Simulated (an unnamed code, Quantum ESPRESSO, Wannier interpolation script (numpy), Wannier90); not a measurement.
# RbAu: spin Hall conductivity from Wannier functions

Aim: the intrinsic spin Hall conductivity of RbAu and its change with filling.

Main program and level: unnamed code; PBE, plane waves, spinors with spin–orbit coupling; Wannier interpolation.

## Step 1: Set-up

It takes space group Pm-3m (No. 221, cubic). The conventional cell has a = 4.098 Å, b = 4.098 Å, c = 4.098 Å, α = 90.00°, β = 90.00°, γ = 90.00°. Rb has 8 Au at 3.55 Å nearest. Nearest to Au lie 8 Rb at 3.55 Å. Farther neighbours are not listed.

The cell is taken from the Crystallography Open Database. 

## Step 2: Self-consistent run

Without spin–orbit coupling the spin Hall conductivity of a non-magnetic crystal vanishes, so the run uses two-component states. It also sets the energy scale for the windows of the Wannier step. A path through the zone is solved too, as a test for the model.

Input file input.yaml:

```yaml
crystal:
  lattice:
    - [4.098, 0.0, 0.0]
    - [0.0, 4.098, 0.0]
    - [0.0, 0.0, 4.098]
  atoms:
    - { symbol: Rb, position: [0.5, 0.5, 0.5] }
    - { symbol: Au, position: [0.0, 0.0, 0.0] }
kpoints:
  mp_grid: { grid: [5, 5, 5] }
  band_path:
    path:
      - [0.0, 0.0, 0.0]
      - [0.0, 0.5, 0.0]
      - [0.5, 0.5, 0.0]
      - [0.0, 0.0, 0.0]
      - [0.5, 0.5, 0.5]
      - [0.0, 0.5, 0.0]
    npoints: 15
scf:
  occupations: { method: fermi_dirac, width: 0.05 }
  n_extra_bands: 16
  max_iter: 120
hamiltonian:
  xc: pbe
  pseudopotentials: { kind: nc_fr }
magnetization:
  noncollinear: true
  spin_orbit: true
basis:
  ecutwfc: 830.0
output:
  write_bands: true
  eigenvalues: true
checkpoint:
  write: ck
```

Started as:

```
$ dft run input.yaml --threads 2 --pin off --max-ram 6144MiB --backend cpu --events-out ev --progress --plain --runs-dir out
```

Numbers of over 12 decimals in the logs are rounded to 6 here.

The log of the run:

```text
Warning: basis.ecutwfc = 830 eV is below the records' recommended 1034.032677 eV, and the density's cutoff is lower with it unless basis.ecutrho_ratio is high enough to keep the records' density cutoff: compare with a run at a higher cutoff
scf.n_extra_bands = 16 over 28 filled bands (N_el = 28.0): the run solves 44 bands
Engine: dft, aarch64-unknown-linux-gnu
Pseudopotentials: kind: nc_fr
Pseudopotential: Rb, nc_fr, valence charge 9, recommended cutoff 625.861884 eV (normal), Rb.nc_fr.paw (PseudoDojo's, or run here from an input of PseudoDojo's: the run reads no file of this project's for it)
Pseudopotential: Au, nc_fr, valence charge 19, recommended cutoff 1034.032677 eV (normal), Au.nc_fr.paw (PseudoDojo's, or run here from an input of PseudoDojo's: the run reads no file of this project's for it)
Functional definition: PBE
  parameter kappa = 0.804
  parameter beta = 0.066725
  exchange = pbe_x(kappa = kappa, mu = beta*pi^2/3)
  correlation = pbe_c(beta = beta)
non-collinear run that drives no moment, with spin-orbit: no starting moment large enough to seed its density (crystal.atoms[].spin), no starting occupations that ask for one, no magnetisation constraint and no magnetic field, so the semilocal B_xc is pinned to zero
Crystal: 2 atoms, lattice volume = 68.820 Å³
Basis set: ecut = 830 eV, 3743 PW (Γ)
Bands: 44, of which v1, the nominal top of the filled ones, is band 28 counted from 1 (27 counted from 0)
Symmetry: 48 space group operations + 48 with time reversal
Magnetic group: BNS 221.93 (UNI 1595), of the structure as read, at distance tolerance 4.1e-5 Å
k-points: 10 of 125
Projection manifold: j_resolved (fully-relativistic pseudo-atomic orbitals)
Non-local potential: Rb, projectors of the file, l = 0: 2, l = 1: 4, l = 2: 4
Non-local potential: Au, projectors of the file, l = 0: 2, l = 1: 4, l = 2: 4, l = 3: 2
Initial density: superposition of atomic densities (chi_scale 0.1, normalization cell, long waves kept (reshape's long-wave potential 0.00 eV rms))
Initial wavefunctions: pseudopotential atomic-orbital guess
Functional: x = pbe(κ = 0.804, μ = 0.219515), c = pbe(β = 0.066725)
SCF iter   1: F=—  HF=-4760.285107 eV  |F-HF|=—  |Δ(HF+E_count)|=         —  Δρ=1.32e-1  dr2=2.06e1  dr2_m=0.00e0 (ungated)  ethr=3.10e-3  |M|=0.00e0 ∫|m|=0.00e0 μB  |m|>n=0.0e0 m-floor=0.0e0 τ_xc=0.0e0  β_m=0.30  ⟨swp⟩=10.2  Hψ=1447  notcnv=0  defer=34
preconditioner: auto → Resta (q_TF=auto, 2.349 Å⁻¹)  ε∞=4.2  [insulator: Δε(μ)=0.579 eV  Ē_g=10.644 eV  σ=0.050 eV  W_gap=0.99  n_scr=18 (ndim 8)  ℏωp=19.0 eV  f_vac=0.000  D(μ)=0.03/eV (n_scr^D=0)  ε∞_Penn≈4.2]
spin=Noncollinear: Resta preconditioning applied to the charge; magnetization (m_x, m_y, m_z) channels mix plain (no charge-response kernel on spin).
SCF iter   2: F=—  HF=-4756.780817 eV  |F-HF|=—  |Δ(HF+E_count)|=    3.50e0  Δρ=2.60e-2  dr2=9.66e-1  dr2_m=0.00e0 (ungated)  ethr=3.10e-3  |M|=0.00e0 ∫|m|=0.00e0 μB  |m|>n=0.0e0 m-floor=0.0e0 τ_xc=0.0e0  β_m=0.33  ⟨swp⟩=3.2  Hψ=500  notcnv=0  defer=84
SCF iter   3: F=—  HF=-4756.541842 eV  |F-HF|=—  |Δ(HF+E_count)|=   2.39e-1  Δρ=1.29e-2  dr2=2.37e-1  dr2_m=0.00e0 (ungated)  ethr=3.10e-3  |M|=0.00e0 ∫|m|=0.00e0 μB  |m|>n=0.0e0 m-floor=0.0e0 τ_xc=0.0e0  β_m=0.64  ⟨swp⟩=2.7  Hψ=290  notcnv=0  defer=90
SCF iter   4: F=—  HF=-4756.453908 eV  |F-HF|=—  |Δ(HF+E_count)|=   8.79e-2  Δρ=7.20e-3  dr2=4.44e-2  dr2_m=0.00e0 (ungated)  ethr=8.48e-4  |M|=0.00e0 ∫|m|=0.00e0 μB  |m|>n=0.0e0 m-floor=0.0e0 τ_xc=0.0e0  β_m=0.82  ⟨swp⟩=3.2  Hψ=362  notcnv=0  defer=96
SCF iter   5: F=—  HF=-4756.445326 eV  |F-HF|=—  |Δ(HF+E_count)|=   8.58e-3  Δρ=1.75e-3  dr2=3.19e-3  dr2_m=0.00e0 (ungated)  ethr=1.59e-4  |M|=0.00e0 ∫|m|=0.00e0 μB  |m|>n=0.0e0 m-floor=0.0e0 τ_xc=0.0e0  β_m=0.90  ⟨swp⟩=2.8  Hψ=334  notcnv=0  defer=98
SCF iter   6: F=—  HF=-4756.445137 eV  |F-HF|=—  |Δ(HF+E_count)|=   1.89e-4  Δρ=5.64e-4  dr2=4.39e-4  dr2_m=0.00e0 (ungated)  ethr=1.14e-5  |M|=0.00e0 ∫|m|=0.00e0 μB  |m|>n=0.0e0 m-floor=0.0e0 τ_xc=0.0e0  β_m=0.95  ⟨swp⟩=2.2  Hψ=286  notcnv=0  defer=98
SCF iter   7: F=—  HF=-4756.445080 eV  |F-HF|=—  |Δ(HF+E_count)|=   5.68e-5  Δρ=2.24e-4  dr2=5.39e-5  dr2_m=0.00e0 (ungated)  ethr=1.57e-6  |M|=0.00e0 ∫|m|=0.00e0 μB  |m|>n=0.0e0 m-floor=0.0e0 τ_xc=0.0e0  β_m=0.97  ⟨swp⟩=2.2  Hψ=265  notcnv=0  defer=98
SCF iter   8: F=—  HF=-4756.444948 eV  |F-HF|=—  |Δ(HF+E_count)|=   1.32e-4  Δρ=6.47e-5  dr2=6.15e-6  dr2_m=0.00e0 (ungated)  ethr=1.93e-7  |M|=0.00e0 ∫|m|=0.00e0 μB  |m|>n=0.0e0 m-floor=0.0e0 τ_xc=0.0e0  β_m=0.99  ⟨swp⟩=2.2  Hψ=246  notcnv=0  defer=98
SCF iter   9: F=-4756.444947 eV  HF=-4756.444947 eV  |F-HF|=3.54e-8  |Δ(HF+E_count)|=   9.52e-7  Δρ=8.21e-6  dr2=6.28e-8  dr2_m=0.00e0 (ungated)  ethr=3.57e-10  |M|=0.00e0 ∫|m|=0.00e0 μB  |m|>n=0.0e0 m-floor=0.0e0 τ_xc=0.0e0  ⟨swp⟩=13.3  Hψ=1503  notcnv=0
SCF 1 converged in 9 iterations: F = -4756.444947 eV  dr2 = 6.28e-8
NSCF: frozen V_eff on 76 k-points
SCF converged after 9 iterations
Magnetization: |M| = 0.0000 μB,  M = (+0.0000, +0.0000, +0.0000) μB
Absolute magnetization: 0.0000 μB (∫|m|)
  site 0: m = (+0.0000, +0.0000, +0.0000) μB, |m| = 0.0000 μB  (R = 1.46 Å)
  site 1: m = (+0.0000, +0.0000, +0.0000) μB, |m| = 0.0000 μB  (R = 1.46 Å)
Free energy (F): -4756.444947 eV
Harris-Foulkes:  -4756.444947 eV  (|F-HF|=3.54e-8)
Internal energy: -4756.444947 eV  (E = F + TS)
E sigma→0 (E₀):  -4756.444947 eV
Entropy (-TS):   -0.000000 eV (-0.000 meV/atom)
Fermi energy:    7.354959 eV
--- Per-component energies (eV) ---
  E_band       = -493.676158
  E_kinetic    = 1357.506297
  E_local      = -3925.244964  (includes V_loc(G=0)·N_el)
  E_nonlocal   = 32.351525
  E_hartree    = 1345.453604
  E_xc         = -881.340175
  E_vxc        = -649.180327  (∫ρ·V_xc dr)
  E_ewald      = -2685.171234
  E_smearing   = -0.000000  (= −TS)
  E_closure    = -0.000000  (closes the sum)
  Σ components = -4756.444947   (vs F -4756.444947, Δ=0.00e0)
--- Band table (eV; the first three rows and the last of 10) ---
  k-point 0: bands = [... 24 lower, 5.0783, 5.0783, 5.3896, 5.3896, 12.0801, 12.0801, 12.0801, 12.0801, ... 12 higher]
  k-point 1: bands = [... 24 lower, 5.1462, 5.1462, 5.3783, 5.3783, 10.5701, 10.5701, 12.0671, 12.0671, ... 12 higher]
  k-point 2: bands = [... 24 lower, 5.3652, 5.3652, 5.5801, 5.5801, 8.1677, 8.1677, 12.0429, 12.0429, ... 12 higher]
  k-point 9: bands = [... 24 lower, 5.4312, 5.4312, 6.5278, 6.5278, 9.0144, 9.0144, 9.5486, 9.5486, ... 12 higher]
```

It took 38 s on 2 threads of Arm Neoverse V1, shared host; peak memory 0.8 GiB; 75 s of CPU time.

Read from the output:

| Property | Result |
| --- | --- |
| Fermi energy | 7.355 eV |
| gap, the smaller of mesh and path | 0.196 eV |

The run, held to time reversal, converged; its Fermi energy lies at 7.35 eV on this program's zero.

The cutoff lies under the one recommended for these potentials, to save time; total energies need not be converged at it.

## Step 3: The Wannier set

Hall sums need up to millions of k-points, far too many to solve directly. Wannier functions carry the Hamiltonian from a coarse mesh to any point. States in the frozen window are kept exactly on the mesh, and the wide outer window gives the s and p orbitals states to project on.

Trial orbitals: Rb 5s, Rb 5p, Au 6s, Au 6p and Au 5d (26 spinor functions). The windows are counted from 7.47 eV, midway between the highest filled and the lowest empty state of the run before: outer to 23.5 eV above it, frozen to 3.1 eV.

input.yaml, the sections that differ from step 2:

```yaml
kpoints:
  mp_grid: { grid: [5, 5, 5] }
checkpoint:
  read: ck
  post_process_only: true
output:
  wannier:
    kmesh: [4, 4, 4]
    projections:
      - { species: Rb, l: s, shell: 5 }
      - { species: Rb, l: p, shell: 5 }
      - { species: Au, l: s, shell: 6 }
      - { species: Au, l: p, shell: 6 }
      - { species: Au, l: d, shell: 5 }
    seedname: w
    disentanglement: { window: [3.29, 30.99], frozen_window: [3.29, 10.57] }
# crystal, scf, hamiltonian, magnetization, basis: as in step 2
```

The log of the run:

```text
[...]
Rb: the file doesn't list 5p, so it is added from the neutral free atom
Au: the file doesn't list 6p, so it is added from the neutral free atom
[...]
Crystal: 2 atoms, lattice volume = 68.820 Å³
Basis set: ecut = 830 eV, 3743 PW (Γ)
Bands: 44, of which v1, the nominal top of the filled ones, is band 28 counted from 1 (27 counted from 0)
Symmetry: 48 space group operations + 48 with time reversal
[...]
k-points: 10 of 125
Projection manifold: j_resolved (fully-relativistic pseudo-atomic orbitals)
[...]
Stability of the state it starts from, as read at its close in the noncollinear treatment: not read negative (Ritz values of 1 − χ₀K, real part plus size of imaginary part, from 0.76 to 1.1, by its mixing steps under the symmetry group of the SCF that read it)
[...]
NSCF: frozen V_eff on 10 k-points
SCF 1: post-processed at a frozen density
[...]
WARN: eigensolver did not converge (k=0): 2 band(s) unlocked after 20 sweeps at ethr=3.69e-12 eV (storage-precision floor; scheduled 1.00e-12 eV) (lowest unlocked band 40, counted from 0; max residual 4.65e-6 eV among the unlocked bands, 4.65e-6 eV over every band; other slots of this pass that fall short are told together in one closing line; warning suppressed until the next SCF loop or pass starts)
WARN: eigensolver did not converge in 6 slots of this pass, the one above among them; of largest residual over every band (k=5): 2 band(s) unlocked (lowest unlocked band 42, counted from 0; max residual 1.36e-4 eV among the unlocked bands, 1.36e-4 eV over every band); of lowest unlocked band (k=0): band 40
the Wannier pass solved 12 of the 64 points of its mesh, and has the states at the others by symmetry: states obtained by the crystal's operations at points that were solved too leave a residual of 6.12e-13 eV (read by the count's bands and the next), within 5.56e-6 eV
[...]
post-processed at a frozen density (a non-self-consistent diagonalisation pass)
Frozen density: held to its close (this run's Kohn–Sham map moves it by 0.991 times the closing residual that it is held to, a close tighter than 2.5e-8 e/Å³ being held as that figure; up to 4 times is held)
Magnetization: |M| = 0.0000 μB,  M = (+0.0000, +0.0000, +0.0000) μB
Absolute magnetization: 0.0000 μB (∫|m|)
  site 0: m = (+0.0000, +0.0000, +0.0000) μB, |m| = 0.0000 μB  (R = 1.46 Å)
  site 1: m = (+0.0000, +0.0000, +0.0000) μB, |m| = 0.0000 μB  (R = 1.46 Å)
Free energy (F): -4756.444947 eV
[...]
Internal energy: -4756.444947 eV  (E = F + TS)
E sigma→0 (E₀):  -4756.444947 eV
Entropy (-TS):   -0.000000 eV (-0.000 meV/atom)
Fermi energy:    7.354959 eV
[...]
--- Band table (eV; the first three rows and the last of 10) ---
  k-point 0: bands = [... 24 lower, 5.0783, 5.0783, 5.3896, 5.3896, 12.0801, 12.0801, 12.0801, 12.0801, ... 12 higher]
  k-point 1: bands = [... 24 lower, 5.1462, 5.1462, 5.3783, 5.3783, 10.5701, 10.5701, 12.0671, 12.0671, ... 12 higher]
  k-point 2: bands = [... 24 lower, 5.3652, 5.3652, 5.5801, 5.5801, 8.1677, 8.1677, 12.0429, 12.0429, ... 12 higher]
  k-point 9: bands = [... 24 lower, 5.4312, 5.4312, 6.5278, 6.5278, 9.0144, 9.0144, 9.5486, 9.5486, ... 12 higher]
```

Wall time 77 s (2 threads); peak memory 1.1 GiB; 2.5 min of CPU time.

The run warns that some states missed the solver's threshold; the test on the path below shows whether that reached the model.

The run wrote the overlaps, projections and energies for the next step.

## Step 4: Sums over the zone

Now the model is summed over the zone. Several meshes show the convergence; the finer ones use the symmetry of the state to skip equivalent points.

A script picks the subspace from the projections, lowers the spread by a short descent, and takes spin and orbital operators from the orthonormalised projections. Pairs of states closer than 0.02 eV are damped in the spin and orbital sums (the key broadening serves the optics alone). Meshes are rounded to multiples of the Wannier mesh, and the results are averaged over the point group, which imposes its zeros and equalities. The tops of the windows are set anew from the energies on the Wannier mesh. The key l_leaves_out drops the listed p shells from the orbital operator. 

Input file berry.in:

```
seed = w
model = projections
fermi_energy = 7.46971
temperature = 100
threads = 2
meshes = 24 24 24  52 52 52  76 76 76
reduce_mesh = true
outer_window = 3.29 30.36
frozen_window = 3.29 10.57
subspace_iterations = 15
spread_steps = 150
start = atomic
l_leaves_out = 2 4  # p shells of the metals
broadening = 0.05
bands_file = bands.tsv
path = 0 0 0  0 0.5 0  0.5 0.5 0  0 0 0  0.5 0.5 0.5  0 0.5 0
check_window = 1.6
```

Started as:

```
$ python berry.py berry.in
```

The log of the run:

```text
Wannier interpolation of Berry-phase quantities

 bands 78, functions 26, k-points 64 (4 4 4), neighbours 6
 states in the outer window: 52 to 60; frozen: 12 to 18
 subspace: Omega_I = 45.8773 A^2 after 15 iterations; least singular value of the projections 1.59e-02; spread descent 28 steps; share on the trial orbitals 0.9585
 total spread 71.0132 A^2
   n      centre (A)                     spread (A^2)
   1    2.0490    2.0490    2.0490     3.9603
   2    2.0490    2.0490    2.0490     3.9603
   3    2.0490    2.0490    2.0490     4.4438
   4    2.0490    2.0490    2.0490     4.4438
   5    2.0490    2.0490    2.0490     4.4440
   6    2.0490    2.0490    2.0490     4.4440
[...]
sums are averaged over 96 operations of the point group (48 with time reversal)

 bands on the path within 1.6 eV of the Fermi level: miss against the run's own, r.m.s. 58.5 meV, largest 301 meV (298 levels)
 model ready after 3 s

 anomalous Hall conductivity at the Fermi level (S/cm)
   mesh            T = 0: yz          zx          xy    |  T: yz          zx          xy       seconds   points summed
   24   24   24          0.0         0.0         0.0  |         0.0         0.0         0.0       9.0     13824
   52   52   52          0.0         0.0         0.0  |         0.0         0.0         0.0       3.6      5376
   76   76   76          0.0         0.0         0.0  |         0.0         0.0         0.0       9.2     14080
 mesh 24 24 24: spin Hall z:xy x:yz y:zx     -13.7     -13.7     -13.7; orbital    -448.2    -448.2    -448.2; Nernst   0.000   0.000   0.000
 mesh 52 52 52: spin Hall z:xy x:yz y:zx     -13.8     -13.8     -13.8; orbital    -448.2    -448.2    -448.2; Nernst   0.000   0.000   0.000
 mesh 76 76 76: spin Hall z:xy x:yz y:zx     -13.8     -13.8     -13.8; orbital    -448.2    -448.2    -448.2; Nernst   0.000   0.000   0.000
 largest part removed by the averaging on the shifted mesh 24 24 24 (noise of model and mesh): ahc 0, shc 0, ohc 0

 at the Fermi level, T = 100 K: states below 12.000, density of states 0.000 /eV a cell
[...]
plasma energies xx yy zz (eV):    0.000    0.000    0.000
[...]
spin Hall conductivity ((hbar/e) S/cm); rows current, columns field
   x         0.0        0.0        0.0
             0.0        0.0      -13.8
             0.0       13.8        0.0
   y         0.0        0.0       13.8
             0.0        0.0        0.0
           -13.8        0.0        0.0
   z         0.0      -13.8        0.0
            13.8        0.0        0.0
             0.0        0.0        0.0
 orbital (atom-centred) Hall conductivity ((hbar/e) S/cm); rows current, columns field
   x         0.0        0.0        0.0
             0.0        0.0     -448.2
             0.0      448.2        0.0
   y         0.0        0.0      448.2
             0.0        0.0        0.0
          -448.2        0.0        0.0
   z         0.0     -448.2        0.0
           448.2        0.0        0.0
             0.0        0.0        0.0
[...]
done after 25 s
```

It took 26 s on 2 threads; peak memory 0.23 GiB.

The model misses the run's bands near the Fermi energy by more than 50 meV r.m.s. or 400 meV, so its sums are not taken as properties.

This step gave:

- least singular value of the projections: 0.01591
- miss along the path near the Fermi energy, r.m.s.: 0.05853 eV
- miss along the path near the Fermi energy, largest: 0.3007 eV

(Part 1 of 2 ends here.)

[Logs and program files are shortened in this print: banners, set-up blocks, solver, clock and traceback lines can be left out without a mark of their own.]

[Logs are printed without paths, hosts, clocks, repeated set-up lines and the standing remarks that a program may print on its own settings, such as how far it seeks lower states.]

[Hosts, paths, dates, database ids (printed as entryN), source tags and the programs' standing remarks are cut or masked in the printed files.]

[Where a cell is said to come from a database of computed structures, the database is the Materials Project.]

[Lattice constants of own cells that a recipe calls measured were typed without a cited source.]

[This study's Quantum ESPRESSO runs used version 7.5.]
